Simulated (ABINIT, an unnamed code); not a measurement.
**TePb (Fm-3m): Raman and infrared activity**

Wanted: vibrational spectra of TePb (Fm-3m) from linear and non-linear response.

Method: DFT LDA, scalar-relativistic, plane waves, HGH norm-conserving pseudopotentials, in ABINIT 10.8.3.

**What experiment says.**

“Correlated local dipoles in PbTe” (2017, arxiv:1709.02863) reports for PbTe, rocksalt, by single-crystal x-ray diffraction (melt-grown single-crystal fragment, about 42 um across, 125 K): lattice constant a (cubic lattice constant a at 125 K) 6.4397 ± 0.0001 Å.

“Lattice Properties of PbX (X = S, Se, Te): Experimental Studies and ab initio Calculations Including Spin-Orbit Effects” (2008, arxiv:0808.3152) quotes from earlier work for PbTe, rock salt (bulk crystal, 300 K): infrared mode (TO at Gamma) 32 cm⁻¹ [soft, strongly temperature-dependent mode (18 cm-1 at 5 K); room-temperature value not …].

Report form: the programs' logs are mostly left out.

In doubt: the program warns that the response may not be converged on this k-mesh (step 7), which bears on the force constants and all frequencies.

### 1. The starting structure

It takes space group Fm-3m (No. 225, cubic). The conventional cell has a = 6.380 Å, b = 6.380 Å, c = 6.380 Å, α = 90.00°, β = 90.00°, γ = 90.00°. Nearest to Te lie 6 Pb at 3.19 Å. Nearest to Pb lie 6 Te at 3.19 Å. Farther neighbours and most contacts between anions are not listed.

### 2. Relaxing the cell and atoms

Frequencies change by per cents with a per cent of volume, so the structure is first brought to rest at this level of theory.

The starting cell comes from a relaxation made beforehand in the unnamed code (LDA, PseudoDojo NC).

relax.abi reads:

```
# relaxation
ionmov 2
optcell 2
dilatmx 1.08
ntime 40
tolmxf 1.0d-05
tolvrs 1.0d-14
prtwf 0
prtden 0
chksymtnons 0

# basis, mesh and filling
ecut 20.0
ecutsm 0.5
ixc 7
ngkpt 8 8 8
nshiftk 1
shiftk 0.0 0.0 0.0
istwfk *1
occopt 1
nband 5
nstep 100
diemac 9.0
prtebands 0
prtgsr 0

# cell and atoms
acell 3*1.0 Angstrom
rprim 
    0.0 3.189947224 3.189947224
    3.189947224 0.0 3.189947224
    3.189947224 3.189947224 0.0
ntypat 2
znucl 52 82
natom 2
typat 1 2
xred 
    0.5 0.5 0.5
    0.0 0.0 0.0
pp_dirpath "./pseudo"
pseudos "Te.hgh, Pb.hgh"
```

The run is started by

```sh
$ OMP_NUM_THREADS=1 mpirun -n 2 abinit relax.abi > relax.log
```

Step by step:

```csv
step,energy less that of the first step (eV),largest force (eV/Å),volume (Å³)
1,0.0000,0.0000,64.92
2,-0.0006,0.0000,64.78
3,-0.0023,0.0000,63.89
4,-0.0023,0.0000,63.91
```

```csv
"conventional cell, symmetrised",before,after,change
a (Å),6.380,6.347,-0.5 %
b (Å),6.380,6.347,-0.5 %
c (Å),6.380,6.347,-0.5 %
volume (Å³/atom),32.46,31.96,-1.6 %
```

Final coordinates:

```xyz
2
Lattice="0.0000 3.1734 3.1734 3.1734 0.0000 3.1734 3.1734 3.1734 0.0000" Properties=species:S:1:pos:R:3 pbc="T T T"
Te    3.1734    3.1734    3.1734
Pb    0.0000    0.0000    0.0000
```

Numbers from this step:

| Property | Result |
| --- | --- |
| volume per atom | 31.96 Å³ |
| pressure | -1.95e-4 GPa |

The volume changes by -1.6 % from the cell with which this run began.

### 3. Self-consistent run for the response

The response is built on these wavefunctions, so the potential is converged far more tightly than an energy would need. The mesh is shifted off Γ, since shifted meshes converge sums over the zone faster. ecutsm is kept as in the relaxation, so that the cell stays at rest.

gs.abi reads:

```
# ground state
tolvrs 1.0d-16
prtden 1
prtwf 1

# basis, mesh and filling
ecut 20.0
ecutsm 0.5
ixc 7
ngkpt 6 6 6
nshiftk 4
shiftk 
    0.5 0.5 0.5
    0.5 0.0 0.0
    0.0 0.5 0.0
    0.0 0.0 0.5
istwfk *1
occopt 1
nband 5
nstep 100
diemac 9.0
prtebands 0
prtgsr 0

# cell and atoms
acell 3*1.0 Angstrom
rprim 
    0.0 3.173362771 3.173362771
    3.173362771 0.0 3.173362771
    3.173362771 3.173362771 0.0
ntypat 2
znucl 52 82
natom 2
typat 1 2
xred 
    0.5 0.5 0.5
    0.0 0.0 0.0
pp_dirpath "./pseudo"
pseudos "Te.hgh, Pb.hgh"
```

The run is started by

```sh
$ OMP_NUM_THREADS=1 mpirun -n 2 abinit gs.abi > gs.log
```

This step gave:

```
pressure : -0.03837 GPa
```

The cell stands at -0.038 GPa, close enough for phonons.

### 4. The gap at rest

Empty bands on the ground state's density check that the gap assumed so far is there in this cell.

gap.abi reads:

```
# empty bands on the ground state's density
iscf -2
getden_filepath "gso_DEN"
tolwfr 1.0d-12
nbdbuf 2
prtwf 0

# basis, mesh and filling
ecut 20.0
ecutsm 0.5
ixc 7
ngkpt 8 8 8
nshiftk 1
shiftk 0.0 0.0 0.0
istwfk *1
occopt 1
nband 9
nstep 100
diemac 9.0
prtebands 0
prtgsr 0

# cell and atoms
acell 3*1.0 Angstrom
rprim 
    0.0 3.173362771 3.173362771
    3.173362771 0.0 3.173362771
    3.173362771 3.173362771 0.0
ntypat 2
znucl 52 82
natom 2
typat 1 2
xred 
    0.5 0.5 0.5
    0.0 0.0 0.0
pp_dirpath "./pseudo"
pseudos "Te.hgh, Pb.hgh"
```

The run is started by

```sh
$ OMP_NUM_THREADS=1 mpirun -n 2 abinit gap.abi > gap.log
```

Numbers from this step:

| Property | Result |
| --- | --- |
| gap on the k-mesh | 0.5366 eV |

In this cell the gap on the mesh is 0.54 eV, direct, so fixed occupations hold.

### 5. Linear response at Γ

The derivative of the wavefunctions by k comes first, since the response to a field is built on it; then the field and the displacements that symmetry doesn't supply are solved at q = 0. By the 2n+1 theorem the first-order wavefunctions also give third derivatives: Raman tensors and the non-linear susceptibility.

It reads the wavefunctions written in step 3.

dfpt_gamma.abi reads:

```
ndtset 3

# common to the responses
getwfk_filepath "gso_WFK"
kptopt 2
nqpt 1
qpt 0.0 0.0 0.0
asr 0
chneut 0

# d/dk
rfelfd1 2
rfdir1 1 1 1
iscf1 -3
tolwfr1 1.0d-20

# displacements, field
rfphon2 1
rfatpol2 1 2
rfdir2 1 1 1
rfelfd2 3
getddk2 1
tolvrs2 1.0d-10
prepanl2 1
prtden2 1

# third order
optdriver3 5
getden_filepath3 "gso_DEN"
get1den3 2
get1wf3 2
getddk3 1
d3e_pert1_elfd3 1
d3e_pert1_phon3 1
d3e_pert1_atpol3 1 2
d3e_pert1_dir3 1 1 1
d3e_pert2_elfd3 1
d3e_pert2_dir3 1 1 1
d3e_pert3_elfd3 1
d3e_pert3_dir3 1 1 1
usepead3 1
tolvrs3 1.0d-10

# basis, mesh and filling
ecut 20.0
ecutsm 0.5
ixc 7
ngkpt 6 6 6
nshiftk 4
shiftk 
    0.5 0.5 0.5
    0.5 0.0 0.0
    0.0 0.5 0.0
    0.0 0.0 0.5
istwfk *1
occopt 1
nband 5
nstep 100
diemac 9.0
prtebands 0
prtgsr 0

# cell and atoms
acell 3*1.0 Angstrom
rprim 
    0.0 3.173362771 3.173362771
    3.173362771 0.0 3.173362771
    3.173362771 3.173362771 0.0
ntypat 2
znucl 52 82
natom 2
typat 1 2
xred 
    0.5 0.5 0.5
    0.0 0.0 0.0
pp_dirpath "./pseudo"
pseudos "Te.hgh, Pb.hgh"
```

The run is started by

```sh
$ OMP_NUM_THREADS=1 mpirun -n 2 abinit dfpt_gamma.abi > dfpt_gamma.log
```

Read from the output:

* miss of the charge sum rule: 0.03013 e
* largest acoustic frequency at the zone centre before the sum rule: 0.32 cm⁻¹
* highest optical zone-centre mode (no LO-TO term): 34.09 cm⁻¹
* lowest optical zone-centre mode: 34.09 cm⁻¹
* mean high-frequency dielectric constant: 35.12
* largest Born charge in size (third of the trace): 6.264 e

Born charge (rows field, columns displacement), before the sum rule (e), principal values of the symmetric part by kind of site:

```csv
atom,atoms with these values,low,middle,high,mean
Te1,1,-6.23,-6.23,-6.23,-6.23
Pb2,1,6.26,6.26,6.26,6.26
```

In full for Pb2:

```
6.26 0.00 0.00
0.00 6.26 0.00
0.00 0.00 6.26
```

High-frequency dielectric tensor:

```
35.12  0.00  0.00
 0.00 35.12  0.00
 0.00  0.00 35.12
```

The acoustic modes at Γ come out as far as 0.3 cm⁻¹ from zero, where they should vanish, a small numerical error; the Born charges miss their sum rule by 0.030 e, which is fair.

### 6. Modes with the sum rule

anaddb reads the merged derivatives, imposes the acoustic sum rule and charge neutrality, and adds the LO-TO term along chosen directions.

anaddb.abi reads:

```
ddb_filepath "gamma_DDB"
output_file "anaddb.abo"
outdata_prefix "anaddb"
asr 1
chneut 1
enunit 2
eivec 1
nph1l 1
qph1l 0.0 0.0 0.0 1.0
dieflag 1
nph2l 3
qph2l 
    1.0 0.0 0.0 0.0
    0.0 0.0 1.0 0.0
    1.0 1.0 1.0 0.0
nlflag 1
ramansr 1
alphon 1
prtmbm 1
```

mrgddb.in reads:

```
gamma_DDB
merged
3
dfpt_gammao_DS2_DDB
dfpt_gammao_DS3_DDB
gso_DDB
```

The run is started by

```sh
$ mrgddb < mrgddb.in > mrgddb.log
$ OMP_NUM_THREADS=1 anaddb anaddb.abi > anaddb.log
```

This step gave:

| Quantity | Value |
| --- | --- |
| mean static dielectric constant | 362.6 |
| highest mode moved by the LO-TO term | 109.5 cm⁻¹ |

No LO-TO term; unit eigenvectors of the mass-weighted matrix, from anaddb's displacements. The modes at Γ (shares of kinetic energy by element, %):

```csv
mode,frequency (cm⁻¹),symmetry,Te %,Pb %
1,0.0,acoustic,38,62
2,0.0,acoustic,38,62
3,0.0,acoustic,38,62
4,34.1,T1u,62,38
5,34.1,T1u,62,38
6,34.1,T1u,62,38
```

Displacements in mode 4 (34.1 cm⁻¹), the largest set to 1:
```
Te1  0.00  0.00  1.00
Pb2  0.00  0.00 -0.62
```

Trace of the oscillator strength, degenerate modes summed. Infrared lines, with heights relative to the strongest:

```csv
position (cm⁻¹),lines merged,"IR intensity, relative"
34,3,100
```

Static dielectric tensor (ions relaxed, fixed cell):

```
362.6   0.0   0.0
  0.0 362.6   0.0
  0.0   0.0 362.6
```

The rule moves no optical mode by more than 0.1 cm⁻¹.

### 7. The same in the unnamed code

The same cell goes through another code, with its own cutoff. The potentials differ. Its k mesh is centred on Γ.

This step: DFT LDA, scalar-relativistic, plane waves, PseudoDojo norm-conserving pseudopotentials (unnamed code).

input.yaml reads:

```yaml
crystal:
  lattice:
    - [0.0, 3.1733627715, 3.1733627715]
    - [3.1733627715, 0.0, 3.1733627715]
    - [3.1733627715, 3.1733627715, 0.0]
  atoms:
    - { symbol: Te, position: [0.5, 0.5, 0.5] }
    - { symbol: Pb, position: [0.0, 0.0, 0.0] }
kpoints:
  mp_grid: { grid: [8, 8, 8] }
hamiltonian:
  xc: lda
  pseudopotentials: { kind: nc, accuracy: standard }
scf:
  occupations: { method: fixed }
output:
  eigenvalues: true
phonons:
  method: dfpt
  dielectric: true
  rigid_motions: translations
  raman: true
```

The run is started by

```sh
$ dft run input.yaml --threads 2 --pin off --max-ram 4096MiB --backend cpu --events-out ev --progress --plain --runs-dir out
```

It took 5.5 min on 2 threads; peak memory 1.7 GiB.

Numbers from this step:

- gap on the k-mesh: 0.5442 eV
- sum-rule residual before enforcement: 5.16e-4 eV/Å²
- miss of the charge sum rule: 0.008859 e
- estimated error of the dielectric tensor: 0.1955
- estimated error of the Born charges: 0.06806 e
- highest optical zone-centre mode (no LO-TO term): 50.49 cm⁻¹
- lowest optical zone-centre mode: 50.49 cm⁻¹
- mean high-frequency dielectric constant: 33.68
- largest Born charge in size (third of the trace): 6.053 e
- mean static dielectric constant: 173.9
- highest mode moved by the LO-TO term: 114.7 cm⁻¹

Transverse modes. Lines of the infrared spectrum (strongest = 100):

```csv
position (cm⁻¹),label,"IR intensity ((D/Å)²/amu), degenerate modes summed, relative"
50,T1u,100
```

The log warns that the force constants on this k mesh are to be taken as unconverged.

### 8. Side by side: ABINIT HGH and the unnamed code, PseudoDojo

Numbers from this step:

```
root-mean-square difference : 16.4 cm⁻¹
largest difference          : 16.4 cm⁻¹
```

Optical modes, paired by symmetry label. Frequencies side by side, by row:

```csv
q (reciprocal lattice),mode,ABINIT HGH (cm⁻¹),"unnamed code, PseudoDojo (cm⁻¹)"
0 0 0,4,34.1,50.5
0 0 0,5,34.1,50.5
0 0 0,6,34.1,50.5
```

The two runs side by side. Further quantities:

```csv
quantity,ABINIT HGH,"unnamed code, PseudoDojo"
mean ε∞,35.12,33.68
"largest Born charge in size (e; the first before, the second after the charge sum rule)",6.264,6.053
summed IR intensity ((D/Å)²/amu),34.22,32.12
summed Raman activity (Å⁴/amu),0,0
```

At the zone centre the largest difference (acoustic modes at Γ apart) is 48 % of the highest mode; ε∞ differs by 4.3 %.

### 9. Outcome

- space group after relaxation: Fm-3m
- volume per atom: 32.0 Å³
- highest optical zone-centre mode (no LO-TO term): 34.1 cm⁻¹
- highest mode moved by the LO-TO term: 109.5 cm⁻¹
- mean high-frequency dielectric constant: 35.1
- largest Born charge in size (third of the trace): 6.26 e
- mean static dielectric constant: 362.6
- imaginary optical modes at the zone centre (no q mesh in this session): none
- largest difference from the unnamed code, PseudoDojo: 16.4 cm⁻¹

**Reading.** No mode is Raman active in this structure; the strongest infrared line lies at 34 cm⁻¹. At the LDA level the optical modes of TePb (Fm-3m) at the zone centre (no LO-TO term) lie at 34 cm⁻¹. On other potentials, and in a cell that was not relaxed for them, the second run differs strongly on some modes. Along the directions run, the highest mode that the macroscopic field moves lies at 110 cm⁻¹. Lattice motion raises the mean dielectric constant from 35.12 to 362.6. The Born charge of Pb is 6.264 e against a formal charge of +2: displacements drive charge along the bonds, a mark of mixed ionic and covalent bonding and of large LO-TO splittings. The Lyddane-Sachs-Teller relation holds: (ωLO/ωTO)² is 10.33 and ε₀/ε∞ is 10.32. ABINIT HGH and the unnamed code, PseudoDojo differ by 16.4 cm⁻¹ in the root mean square and by 16.4 cm⁻¹ at most, 48.1 % of the highest mode compared (acoustic modes at Γ left out); the two use different potentials, and the cell was not relaxed for the second set. The mean ε∞ is 35.12 against 33.68: the first is summed on the ground state's k mesh, while the unnamed code refines the mesh of its field response, and the potentials differ. These are harmonic frequencies at zero temperature: anharmonic shifts and linewidths and thermal expansion are left out. Spin-orbit coupling is left out, which can matter for the heavy elements here. The HGH files keep few electrons and have no core correction, which is cheap but rough for Pb. The unnamed code's log warns that force constants on this k mesh are to be taken as unconverged.

Comparison with the measured values:

```
                         quantity  measured  LDA norm-conserving, ABINIT
           lattice constant a (Å)    6.4397               6.347 (-1.4 %)
infrared mode, TO at Gamma (cm⁻¹)        32                  34 (+6.6 %)
```

Measured values from arxiv:1709.02863 (2017) and arxiv:0808.3152 (2008).

Verdict: The lattice constant a is off by -1.4 %: fair agreement. The infrared mode is off by +6.6 %. The grades are ours: good and fair within 0.7 and 1.5 % for the lattice constant a and 3 and 7 % for the infrared mode. For lattice constants and infrared mode the calculation has a static lattice, without zero-point motion or thermal expansion (measured at up to 300 K). Limits of convergence are named above.

[Host names and launcher messages were left out of these logs when they were recorded.]

[Logs are printed without paths, hosts, clocks, repeated set-up lines and the standing remarks that a program may print on its own settings, such as how far it seeks lower states.]

[Hosts, paths, dates, database ids (printed as entryN), source tags and the programs' standing remarks are cut or masked in the printed files.]
